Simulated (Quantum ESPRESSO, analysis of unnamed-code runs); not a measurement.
Entries from a set of simulations; values are calculated unless marked as measured.

### Al2O3 (R-3c), nudged elastic band: V_O hop (2.6 Å) (q = +2) (Quantum ESPRESSO)

The cell holds 79 atoms: 32 Al and 47 O. Its edges and angles: a = 10.279 Å, b = 10.279 Å, c = 10.279 Å, α = 55.4°, β = 55.4°, γ = 55.4°. It derives from Al2O3 (space group R-3c). Nearest the centre at fractional (0.750, 0.250, 0.500): O57 at 1.25 Å, Al41 at 1.54 Å, Al53 at 1.60 Å, O64 at 2.19 Å, O79 at 2.22 Å, O46 at 2.39 Å, O56 at 2.47 Å, Al52 at 2.83 Å. The cell carries charge +2.

* method: Quantum ESPRESSO plane-wave DFT, PBEsol, GBRV 1.5 PBEsol potentials; relaxation of all atoms of a defect supercell at fixed charge in a uniform background (and 1 further level or step)
* program: Quantum ESPRESSO 7.5
* settings of one run: cutoff 489.805 eV, 192 bands, potential files O: o_pbesol_v1.2.uspp.F.UPF, Al: al_pbesol_v1.uspp.F.UPF, valence O: 6.0, Al: 3.0 e, potential kinds O: us, Al: us, k points zone centre
* cost: 3 runs, 16 min in all on 8 MPI ranks of Arm Neoverse V1, shared host (the runs of this entry)
* notes: The cell carries charge +2 in a uniform background. The program’s warnings: negative rho.
* barrier forward: 1.93 eV
* barrier backward: 1.93 eV
* end less start: 0.00 eV
* hop length: 2.51 Å
* band iterations, as the log counts them: 14

The top of the band lies 1.93 eV above the start and 1.93 eV above the end, which are alike in energy and neighbours. With an assumed prefactor of 1e13 per second it gives one hop a second along this one path at about 750 K; whether such hops link up through the crystal wasn't checked.

[Hosts, paths, dates, database ids (printed as entryN), source tags and the programs' standing remarks are cut or masked in the printed files.]
